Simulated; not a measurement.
Records of electronic-structure calculations.

## Liquid Al2O3 at 2363 K (110 atoms): repeated cells from small to large

The cell holds 110 atoms: 44 Al and 66 O. Its edges and angles: a = 10.829 Å, b = 10.829 Å, c = 10.829 Å, α = 90.0°, β = 90.0°, γ = 90.0°. 110 atoms (44 Al, 66 O) placed at random at 2.93 g/cm^3, melted at 4500 K for 20 ps at fixed volume with the Morse and Coulomb pair potential with partial charges (Pedone, Malavasi, Menziani, Cormack and Segre, J. Phys. Chem. B 110, 11780 (2006)). Snapshot at the end of a hold of 20 ps at 2363 K and fixed volume.

```
method                                           : Kohn-Sham DFT, PBEsol, PAW (set soft_1), plane waves (and 2 further levels or steps)
program                                          : unnamed code
settings of one run                              : cutoff 420 eV, 2×2×2 k-mesh, Fermi-Dirac occupations, smearing width 0.025 eV, threads 32, outputs asked (dos, eigenvalues, forces, populations, stress), repeats 1×1×1, PAW set soft 1
cost                                             : 9 runs, 13 min in all on 1 × NVIDIA GB200 with 32 threads of Arm Neoverse V2, shared host (the runs of this entry)
notes                                            : The highest filled and lowest empty levels differ by 0.997 eV (on the run’s k-points); a semilocal functional tends to put such gaps too low. In a disordered cell it changes from sample to sample and from frame to frame. The pressure of -1.7 GPa is that of one thermal frame, in which the classical model’s bond lengths enter as well as the volume, without the kinetic term.
free energy per atom                             : -547.2466 eV/atom
pressure                                         : -1.679 GPa
r.m.s. force component                           : 2.052 eV/Å
spacing of highest filled and lowest empty level : 0.9967 eV
wall time of the 9 DFT runs                      : 13 min
```

Repeating the cell at Γ samples more k-points: in plane waves the energy difference from the dense mesh goes from 2.23 meV/atom at 110 atoms to 0 at 880, and the force difference from 7.7 to 0.012 meV/Å; the gap goes from 0.979 to 0.997 eV. With plane waves, the time grows as the 0.9 power of the atom count between the two largest sizes, 110 and 880 atoms. The smaller run is short enough for fixed overheads to flatten this slope.

[Logs are printed without paths, hosts, clocks, repeated set-up lines and the standing remarks that a program may print on its own settings, such as how far it seeks lower states.]

[Hosts, paths, dates, database ids (printed as entryN), source tags and the programs' standing remarks are cut or masked in the printed files.]
